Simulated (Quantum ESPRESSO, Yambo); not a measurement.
An input for Yambo 5.3.0 (AlP (F-43m)):

```
optics
bss
bse
em1s
dipoles
rim_cut
RandQpts= 1000000
RandGvec= 1 RL
Chimod= "HARTREE"
BSKmod= "SEX"
BSEmod= "resonant"
BSSmod= "d"
BSENGexx= 1 RL
BSENGBlk= 4 Ry
% BSEQptR
 1 | 1 |
%
% BSEBands
 2 | 6 |
%
% BEnRange
 0 | 6 | eV
%
% BDmRange
 0.1 | 0.1 | eV
%
BEnSteps= 121
% BLongDir
 1 | 0 | 0 |
%
% BndsRnXs
 1 | 13 |
%
NGsBlkXs= 4 Ry
% LongDrXs
 1 | 1 | 1 |
%
% KfnQP_E
 0.912 | 1.0 | 1.0 |
%
WRbsWF
FFTGvecs= 30 Ry
```

```sh
OMP_NUM_THREADS=1 mpirun -n 8 yambo -F bse10.in -J bse10,bse9_W -C bse10 > bse10.log
```

The stored states that it reads are on a 8×8×8 mesh. Symmetry: F-43m, No. 216, cubic system. Conventional cell: a = 5.473 Å, b = 5.473 Å, c = 5.473 Å, α = 90.00°, β = 90.00°, γ = 90.00°. Al has 4 P at 2.37 Å nearest. P has 4 Al at 2.37 Å nearest. Farther neighbours are not listed.

Estimate wall time and host memory on 8 MPI ranks of AMD EPYC 7B13 (Zen 3), shared host.

It took 51 s; on shared hardware allow 25 s to 1.7 min. Peak host memory was 4.5 GiB.

The kernel grows as the square of the matrix size, and full diagonalisation as its cube.

[Paths, hosts, dates, memory and timing lines, banners, echoed tables and standing remarks are left out of the program output.]

[Logs are printed without paths, hosts, clocks, repeated set-up lines and the standing remarks that a program may print on its own settings, such as how far it seeks lower states.]

[Runs of the session that timed out or met a known fault of the program may be left out.]

[Hosts, paths, dates, database ids (printed as entryN), source tags and the programs' standing remarks are cut or masked in the printed files.]

[This study's Quantum ESPRESSO runs used version 7.5.]
